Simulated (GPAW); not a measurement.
# Cu2HgGeS4 (I-42m): the Cu K absorption edge, part 2 of 3

What does one-electron theory with a core hole give for the Cu K edge of Cu2HgGeS4 (I-42m)?

GPAW 26.7.0; X-ray absorption from dipole matrix elements to empty bands, plane-wave PAW LDA.

So far. Step 2 (Ground state of the crystal): The mesh shows no gap, so the system is treated as a metal and the core electron is put at the Fermi level (neutral cell).

## (4) Spectrum with XCH, Cu atom 3

The holes are 5.5 Å apart. In GPAW the data set carries the hole's charge, so charge=0 means a charged cell and charge=-1 a neutral one. The excited electron is kept in the cell, where it fills the lowest empty states and screens the hole. After the field has converged, empty bands are computed with the density fixed and the dipole matrix elements are summed.

The absorber has 4 S at 2.31 Å (tetrahedral, site symmetry -4).

xas.py

```python
import numpy as np
from ase import Atoms
from ase.parallel import parprint, paropen
from gpaw import GPAW, PW, FermiDirac, Mixer, MixerDif, setup_paths
from gpaw.test import gen
setup_paths.insert(0, '.')
gen('Cu', name='fch1s', xcname='LDA', corehole=(1, 0, 1), write_xml=True)
from gpaw.mpi import world
world.barrier()

atoms = Atoms('HgGeCu2S4',
    cell=[[-5.4873, 0, 0],
     [0, 5.4873, 0],
     [2.74365, -2.74365, -5.27115]],
    scaled_positions=[[0, 0, 0],
     [0.5, 0.5, 0],
     [0.25, 0.75, 0.5],
     [0.75, 0.25, 0.5],
     [0.4, 0.4, 0.2642],
     [0.1358, 0.6, 0.7358],
     [0.8642, 0.8642, 0.2642],
     [0.6, 0.1358, 0.7358]],
    pbc=True)
atoms.calc = calc = GPAW(legacy_gpaw=True, mode=PW(430, force_complex_dtype=True), xc='LDA', setups={2: 'fch1s'},
    kpts={'size': (5, 5, 5), 'gamma': True}, occupations=FermiDirac(0.1),
    charge=-1, mixer=Mixer(0.1, 5, 50), maxiter=150,
    convergence={'density': 0.0001, 'eigenstates': 1e-6}, txt='scf.txt')
energy = atoms.get_potential_energy() + calc.get_reference_energy()
ef = calc.get_fermi_level()
out = dict(energy=energy, fermi=ef, forces=atoms.get_forces().tolist())
parprint(f'all-electron energy {energy:.4f} eV, Fermi level {ef:.4f} eV')
ev = np.array([[calc.get_eigenvalues(k, s) for k in range(len(calc.get_ibz_k_points()))] for s in range(calc.get_number_of_spins())])
out['homo'], out['lumo'], out['counts'] = ev[ev < ef].max(), ev[ev > ef].min(), sorted(set((ev < ef).sum((0, 2)).tolist()))
out['filled'] = (ev[:, 0] < ef).sum(1).tolist()

from ase.units import Ha
from gpaw.xas import dipole_matrix_elements
nb = int(calc.get_number_of_electrons() / 2) + 97
top, nb = nb, nb + 8 + nb // 12
nscf = calc.fixed_density(kpts={'size': (5, 5, 5), 'gamma': True}, nbands=nb,
    convergence={'bands': top, 'eigenstates': 5e-3}, maxiter=60, txt='nscf.txt')
cell = atoms.cell.array
ops = [cell.T @ U.T @ np.linalg.inv(cell.T) for U in nscf.wfs.kd.symmetry.op_scc]
E = np.arange(-6, 34, 0.1)
fwhm = np.interp(E, [4, 25], [1.55, 3.5])
Y, X, zero, highest = 0, 0, 1e9, 1e9
for spin in range(nscf.get_number_of_spins()):
    wfs = nscf.wfs
    mine = wfs.bd.get_slice()  # this rank's bands
    A = dipole_matrix_elements(wfs.setups[2])
    eps = np.zeros((wfs.kd.nibzkpts, nb))
    d = np.zeros((3, A.shape[1], wfs.kd.nibzkpts, nb), complex)
    for kpt in wfs.kpt_u:
        if kpt.s == spin and 2 in kpt.P_ani:
            eps[kpt.k, mine] = kpt.eps_n * Ha
            d[:, :, kpt.k, mine] = (kpt.weight * wfs.nspins / 2) ** 0.5 * np.inner(A, kpt.P_ani[2])
    world.sum(eps)
    world.sum(d)
    T = np.einsum('amkn,bmkn->abkn', d, d.conj()).real
    T = sum(np.einsum('ai,ijkn,bj->abkn', R, T, R) for R in ops) / len(ops)
    empty = eps > ef
    zero, highest = min(zero, eps[empty].min()), min(highest, eps[:, top - 1].min())
    lines = [(eps, T, empty)] if spin == 0 else lines + [(eps, T, empty)]
for eps, T, empty in lines:
    f = np.einsum('aakn->akn', T).reshape(3, -1)
    x = eps.ravel() - zero
    w = np.interp(x, E, fwhm) / 2.35482
    g = np.exp(-0.5 * ((E[:, None] - x) / w) ** 2) / (w * (2 * np.pi) ** 0.5)
    Y = Y + (f * empty.ravel()) @ g.T
    X = X + (f * ~empty.ravel()) @ g.T
out.update(E=E.round(2).tolist(), xas=Y.tolist(), xes=X.tolist(), zero=zero, valid=highest - zero, nk=len(eps), nb=nb)
for i in range(0, len(E), 10):
    parprint(f'{E[i]:7.2f}', *(f'{v:10.3e}' for v in Y[:, i]))
import json
with paropen('out.json', 'w') as f:
    json.dump(out, f)
```

Run with:

```bash
OMP_NUM_THREADS=1 mpirun -n 4 gpaw python xas.py
```

Numbers of over 12 decimals in the logs are rounded to 6 here.

Log:

```text
Input parameters:
  charge: -1
  convergence: {density: 0.0001,
                eigenstates: 1e-06}
  kpts: {gamma: True,
         size: (5, 5, 5)}
  maxiter: 150
  mixer: {backend: pulay,
          beta: 0.1,
          method: separate,
          nmaxold: 5,
          weight: 50}
  mode: {ecut: 430.0,
         force_complex_dtype: True,
         name: pw}
  occupations: {fixmagmom: False,
                name: fermi-dirac,
                width: 0.1}
  setups: {2: fch1s}

Initialize ...

[... PAW data sets ...]

Reference energy: -714084.411917  # eV

Spin-paired calculation

[... convergence settings ...]
Symmetries present (total): 4
  [... symmetry matrices ...]

125 k-points: 5 x 5 x 5 Monkhorst-Pack grid
21 k-points in the irreducible part of the Brillouin zone
       k-points in crystal coordinates                weights
   0:     0.00000000    0.00000000    0.00000000          1/125
   1:     0.00000000    0.00000000    0.20000000          2/125
   2:     0.00000000    0.00000000    0.40000000          2/125
   3:     0.20000000    0.00000000    0.00000000          8/125
   4:     0.20000000    0.00000000    0.20000000          8/125
   5:     0.20000000    0.00000000    0.40000000          4/125
   6:     0.20000000    0.20000000   -0.20000000          4/125
   7:     0.20000000    0.20000000    0.00000000          8/125
   8:     0.20000000    0.20000000    0.40000000          8/125
   9:     0.40000000   -0.20000000    0.00000000          8/125
          ...
  20:     0.40000000    0.40000000    0.40000000          8/125

Wave functions: Plane wave expansion
  Cutoff energy: 430.000 eV
  Number of coefficients (min, max): 3197, 3232
  Pulay-stress correction: 0.000000 eV/Ang^3 (de/decut=0.000000)
  Using FFTW library
  Wavefunction extrapolation:
    Improved wavefunction reuse through dual PAW basis

Occupation numbers: Fermi-Dirac:
  width: 0.1000  # eV

Eigensolver
   Davidson(niter=2)

Densities:
  Coarse grid: 32*32*32 grid
  Fine grid: 64*64*64 grid
  Total Charge: 0.000000

Density mixing:
  Method: separate
  Backend: pulay
  Linear mixing parameter: 0.1
  old densities: 5
  Width of damping distribution: 1.1
  Damping of long wavelength oscillations: 50

[... Hamiltonian set-up ...]
Number of atoms: 8
Number of atomic orbitals: 50
Number of bands in calculation: 46
Number of valence electrons: 69
Bands to converge: occupied

... initialized

Initializing position-dependent things.

Density initialized from atomic densities
Creating initial wave functions:
  46 bands from LCAO basis set

             Ge
           S      Hg
               S
                    Cu

           Cu
                      S
              S

Atomic positions and initial magnetic moments

Positions:
   0 Hg     0.000000    0.000000    0.000000    ( 0.0000,  0.0000,  0.0000)
   1 Ge    -2.743650    2.743650    0.000000    ( 0.0000,  0.0000,  0.0000)
   2 Cu     0.000000    2.743650   -2.635575    ( 0.0000,  0.0000,  0.0000)
   3 Cu    -2.743650    0.000000   -2.635575    ( 0.0000,  0.0000,  0.0000)
   4 S     -1.470048    1.470048   -1.392638    ( 0.0000,  0.0000,  0.0000)
   5 S      1.273602    1.273602   -3.878512    ( 0.0000,  0.0000,  0.0000)
   6 S     -4.017252    4.017252   -1.392638    ( 0.0000,  0.0000,  0.0000)
   7 S     -1.273602   -1.273602   -3.878512    ( 0.0000,  0.0000,  0.0000)

Unit cell:
           periodic     x           y           z      points  spacing
  1. axis:    yes   -5.487300    0.000000    0.000000    32     0.1521
  2. axis:    yes    0.000000    5.487300    0.000000    32     0.1521
  3. axis:    yes    2.743650   -2.743650   -5.271150    32     0.1647

  Lengths:   5.487300   5.487300   6.545247
  Angles:  114.782959 114.782959  90.000000

Effective grid spacing dv^(1/3) = 0.1692

iter:   1   -48.324736
iter:   2   -46.100364   -0.85  -1.17
iter:   3   -45.070022   -1.60  -1.26
iter:   4   -44.554924   -1.53  -1.38
iter:   5   -44.515123   -2.29  -1.66
iter:   6   -44.511958   -2.77  -1.99
iter:   7   -44.493810c  -3.04  -2.35
iter:   8   -44.491767c  -3.29  -2.49
iter:   9   -44.490566c  -4.20  -2.92
iter:  10   -44.489882c  -4.27  -3.06
iter:  11   -44.489964c  -5.18  -3.22
iter:  12   -44.489857c  -4.94  -3.27
iter:  13   -44.489848c  -5.84  -3.60
iter:  14   -44.489864c  -5.46  -3.77
iter:  15   -44.489839c  -6.57c -4.00
iter:  16   -44.489834c  -7.13c -4.31c

Converged after 16 iterations.

Dipole moment: (0.311919, 0.311919, 0.000000) |e|*Ang

Energy contributions relative to reference atoms: (reference = -714084.411917)

Kinetic:        +73.863497
Potential:      -68.617277
External:        +0.000000
XC:             -47.772861
Entropy (-ST):   -0.080281
Local:           -1.923052
SIC:             +0.000000
--------------------------
Free energy:    -44.529975
Extrapolated:   -44.489834

Showing only first 2 kpts
 Kpt  Band  Eigenvalues  Occupancy
  0    32      5.00310    2.00000
  0    33      5.13435    2.00000
  0    34      5.36551    2.00000
  0    35      7.29856    0.01127

  1    32      4.74766    2.00000
  1    33      4.74766    2.00000
  1    34      6.39599    1.95845
[...]
Fermi level: 6.78129

No gap
No difference between direct/indirect transitions

Forces in eV/Ang:
  0 Hg    0.00000    0.00000    0.00000
  1 Ge   -0.00000    0.00000    0.00000
  2 Cu   -0.00000    0.00000    0.00000
  3 Cu   -0.00000    0.00000    0.00000
  4 S     0.10153   -0.59360   -0.70092
  5 S     0.59360    0.10153    0.70092
  6 S    -0.10153    0.59360   -0.70092
  7 S    -0.59360   -0.10153    0.70092
Scalar-relativistic atomic LDA calculation for Cu (Copper, Z=29)
Core hole in 1s state (1s occupation: 1.0)
600 radial gridpoints.
|------------------------------------------------|
|------------------------------------------------|
[... the atom generator's iteration count ...]

Energy contributions:
-------------------------
Kinetic:    +1336.692400
XC:           -57.131451
Potential:  -2600.779951
-------------------------
Total:      -1321.219003

state      eigenvalue         ekin         rmax
-----------------------------------------------
1s^1.0 :  -337.058981   426.036309        0.034
2s^2.0 :   -41.859242    83.018235        0.193
2p^6.0 :   -37.118937    82.366106        0.153
3s^2.0 :    -4.941495    18.413630        0.596
3p^6.0 :    -3.402187    16.582998        0.594
3d^10.0:    -0.747943    11.230631        0.562
4s^1.0 :    -0.517664     1.791433        2.006
4p^0.0 :    -0.294182     1.077284        2.520
-----------------------------------------------
(units: Bohr and Hartree)

Generating PAW setup
Kinetic energy of the core from tauc = 1233.538363194992
Cutoffs:
rc(s)=2.200
rc(p)=2.200
rc(d)=2.000
rc(vbar)=1.800
rc(comp)=2.000
rc(nct)=2.200

Kinetic energy of the core states: 1222.594660
Charge: 1.0
Core electrons: 17.0
Valence electrons: 11.0
Pseudo-core charge: 0.267927
Shape function alpha=2.500
Pseudo-electron charge 3.306954
state    eigenvalue         norm
--------------------------------
4s(1) :    -0.517664     1.110086
*s    :     0.482336
4p(0) :    -0.294182     1.012069
*p    :     0.705818
3d(10):    -0.747943     0.192894
*d    :     0.252057
--------------------------------

Diagonalizing with gridspacing h=0.050

state   all-electron     PAW
-------------------------------
4s:      -0.517664    -0.517809
4p:      -0.294182    -0.294289
3d:      -0.747943    -0.748405
*f:                   -0.018700
-------------------------------
<dir> UserWarning: Initial realspace grid (27,27,32) inconsistent with symmetries.
  warnings.warn(
<dir> UserWarning: Initial realspace grid (27,27,32) inconsistent with symmetries.
  warnings.warn(
<dir> UserWarning: Using symmetrized grid: (32,32,32).

  warnings.warn('Using symmetrized grid: ({},{},{}).\n'.format(*N_c))
<dir> UserWarning: Using symmetrized grid: (32,32,32).

  warnings.warn('Using symmetrized grid: ({},{},{}).\n'.format(*N_c))
<dir> UserWarning: Initial realspace grid (27,27,32) inconsistent with symmetries.
  warnings.warn(
<dir> UserWarning: Using symmetrized grid: (32,32,32).

  warnings.warn('Using symmetrized grid: ({},{},{}).\n'.format(*N_c))
<dir> UserWarning: Initial realspace grid (27,27,32) inconsistent with symmetries.
  warnings.warn(
<dir> UserWarning: Using symmetrized grid: (32,32,32).

  warnings.warn('Using symmetrized grid: ({},{},{}).\n'.format(*N_c))
all-electron energy -714128.9018 eV, Fermi level 6.7813 eV
[...]
31.00  1.760e-07  1.760e-07  1.786e-07
  32.00  1.576e-07  1.576e-07  1.589e-07
  33.00  1.495e-07  1.495e-07  1.464e-07
```

Run time: 44 s. Hardware: 4 MPI ranks of Intel Xeon Platinum 8488C (Sapphire Rapids), shared host; peak memory 0.37 GiB; 2.9 min of CPU time.

The Cu K spectrum, Cu atom 3, excited-electron core hole (neutral cell) (energy from the lowest empty level; intensity scaled to a mean of 1 over the first 20 eV; polarised curves are means over the symmetry-equivalent atoms):

```
E (eV)  isotropic  ε ⊥ c  ε ∥ c
  -2.0       0.00   0.00   0.00
  -1.5       0.00   0.00   0.00
  -1.0       0.01   0.01   0.00
  -0.5       0.03   0.04   0.01
   0.0       0.08   0.11   0.04
   0.5       0.17   0.21   0.10
   1.0       0.29   0.33   0.21
   1.5       0.41   0.43   0.37
   2.0       0.52   0.48   0.60
   2.5       0.62   0.50   0.86
   3.0       0.77   0.60   1.11
   3.5       0.99   0.83   1.31
   4.0       1.18   1.05   1.44
   4.5       1.29   1.20   1.46
   5.0       1.35   1.33   1.39
   5.5       1.38   1.44   1.27
   6.0       1.32   1.42   1.12
   6.5       1.15   1.26   0.95
   7.0       1.00   1.09   0.81
   7.5       0.94   1.02   0.78
   8.0       0.96   1.02   0.84
   8.5       0.98   1.01   0.91
   9.0       0.95   0.96   0.94
   9.5       0.92   0.91   0.94
  10.0       0.93   0.91   0.96
  10.5       1.00   0.98   1.03
  11.0       1.08   1.06   1.12
  11.5       1.12   1.10   1.17
  12.0       1.13   1.10   1.17
  12.5       1.11   1.09   1.16
  13.0       1.10   1.08   1.14
  13.5       1.10   1.09   1.12
  14.0       1.11   1.11   1.11
  14.5       1.12   1.12   1.11
  15.0       1.13   1.13   1.13
  15.5       1.16   1.15   1.16
  16.0       1.18   1.17   1.20
  16.5       1.20   1.19   1.22
  17.0       1.19   1.18   1.22
  17.5       1.17   1.16   1.19
  18.0       1.13   1.13   1.15
  18.5       1.09   1.08   1.10
  19.0       1.04   1.04   1.05
  19.5       1.00   1.00   1.00
  20.0       0.97   0.98   0.94
  20.5       0.94   0.97   0.89
  21.0       0.93   0.97   0.85
  21.5       0.93   0.98   0.82
  22.0       0.93   0.99   0.81
  22.5       0.92   0.98   0.81
  23.0       0.91   0.96   0.82
  23.5       0.91   0.94   0.84
  24.0       0.91   0.93   0.87
  24.5       0.92   0.93   0.90
  25.0       0.95   0.95   0.95
  25.5       0.99   0.98   1.00
  26.0       1.03   1.02   1.06
  26.5       1.08   1.06   1.11
  27.0       1.12   1.11   1.15
  27.5       1.16   1.14   1.19
  28.0       1.18   1.17   1.20
  28.5       1.19   1.18   1.20
  29.0       1.18   1.17   1.19
  29.5       1.15   1.14   1.16
  30.0       1.11   1.10   1.11
  30.5       1.05   1.05   1.06
```

Main maxima below 30 eV (height): 5.4 eV (1.39), 8.4 eV (0.98), 11.8 eV (1.13), 16.6 eV (1.20) and 28.4 eV (1.19). A K edge sees empty p states on the absorber.

The total-energy difference is 8991.76 eV. One term is added: -29.79 eV, since the hole is spin-paired here and a spin-polarised one costs that much less in the free atom (computed apart). The photon energy is then 8961.97 eV. The tabulated edge of the element is 8979 eV. The functional leaves an error in such absolute values: in the free atom LDA prices this hole 18.3 eV below PBE (computed apart), and PBE is itself good to a few eV.

## (5) Cell without a hole, the energy reference

The cutoff changes for the next run, so it gets a reference energy of its own.

scf.py

```python
import numpy as np
from ase import Atoms
from ase.parallel import parprint, paropen
from gpaw import GPAW, PW, FermiDirac, Mixer, MixerDif, setup_paths
from gpaw.test import gen
setup_paths.insert(0, '.')
gen('Cu', name='nch1s', xcname='LDA', corehole=(1, 0, 0), write_xml=True)
from gpaw.mpi import world
world.barrier()

atoms = Atoms('HgGeCu2S4',
    cell=[[-5.4873, 0, 0],
     [0, 5.4873, 0],
     [2.74365, -2.74365, -5.27115]],
    scaled_positions=[[0, 0, 0],
     [0.5, 0.5, 0],
     [0.25, 0.75, 0.5],
     [0.75, 0.25, 0.5],
     [0.4, 0.4, 0.2642],
     [0.1358, 0.6, 0.7358],
     [0.8642, 0.8642, 0.2642],
     [0.6, 0.1358, 0.7358]],
    pbc=True)
atoms.calc = calc = GPAW(legacy_gpaw=True, mode=PW(300, force_complex_dtype=True), xc='LDA', setups={2: 'nch1s'},
    kpts={'size': (5, 5, 5), 'gamma': True}, occupations=FermiDirac(0.1),
    charge=0, mixer=Mixer(0.1, 5, 50), maxiter=150,
    convergence={'density': 0.0001, 'eigenstates': 1e-6}, txt='scf.txt')
energy = atoms.get_potential_energy() + calc.get_reference_energy()
ef = calc.get_fermi_level()
out = dict(energy=energy, fermi=ef, forces=atoms.get_forces().tolist())
parprint(f'all-electron energy {energy:.4f} eV, Fermi level {ef:.4f} eV')
ev = np.array([[calc.get_eigenvalues(k, s) for k in range(len(calc.get_ibz_k_points()))] for s in range(calc.get_number_of_spins())])
out['homo'], out['lumo'], out['counts'] = ev[ev < ef].max(), ev[ev > ef].min(), sorted(set((ev < ef).sum((0, 2)).tolist()))
out['filled'] = (ev[:, 0] < ef).sum(1).tolist()
import json
with paropen('out.json', 'w') as f:
    json.dump(out, f)
```

Run with:

```bash
OMP_NUM_THREADS=1 mpirun -n 4 gpaw python scf.py
```

Log:

```text
Input parameters:
  convergence: {density: 0.0001,
                eigenstates: 1e-06}
  kpts: {gamma: True,
         size: (5, 5, 5)}
  maxiter: 150
  mixer: {backend: pulay,
          beta: 0.1,
          method: separate,
          nmaxold: 5,
          weight: 50}
  mode: {ecut: 300.0,
         force_complex_dtype: True,
         name: pw}
  occupations: {fixmagmom: False,
                name: fermi-dirac,
[...]
<dir> UserWarning: Initial realspace grid (24,24,27) inconsistent with symmetries.
  warnings.warn(
<dir> UserWarning: Using symmetrized grid: (27,27,27).

  warnings.warn('Using symmetrized grid: ({},{},{}).\n'.format(*N_c))
<dir> UserWarning: Initial realspace grid (24,24,27) inconsistent with symmetries.
  warnings.warn(
<dir> UserWarning: Using symmetrized grid: (27,27,27).

  warnings.warn('Using symmetrized grid: ({},{},{}).\n'.format(*N_c))
all-electron energy -723119.4517 eV, Fermi level 5.5815 eV
[key lines of the parts left out:]
Converged after 16 iterations.
Dipole moment: (-0.000000, -0.000000, 0.000000) |e|*Ang
Free energy:    -36.147340
Fermi level: 5.58149
```

Elapsed: 18 s, on 4 MPI ranks; peak memory 0.22 GiB.

Reference energy: -723119.452 eV with the cores included.

(Continued in part 3 of 3.)

[Banner, clock and machine lines of the logs are left out without a mark of their own.]

[Logs are printed without paths, hosts, clocks, repeated set-up lines and the standing remarks that a program may print on its own settings, such as how far it seeks lower states.]

[Hosts, paths, dates, database ids (printed as entryN), source tags and the programs' standing remarks are cut or masked in the printed files.]

[Lists of maxima count a maximum above −3 eV only where it reaches 4 % of the highest in the window and stands out from its surroundings by 2 % of it (1.5 % where it reaches 55 %); shoulders and weaker maxima are passed over, and of the rest the first, up to two pre-edge ones and the few strongest are named.]
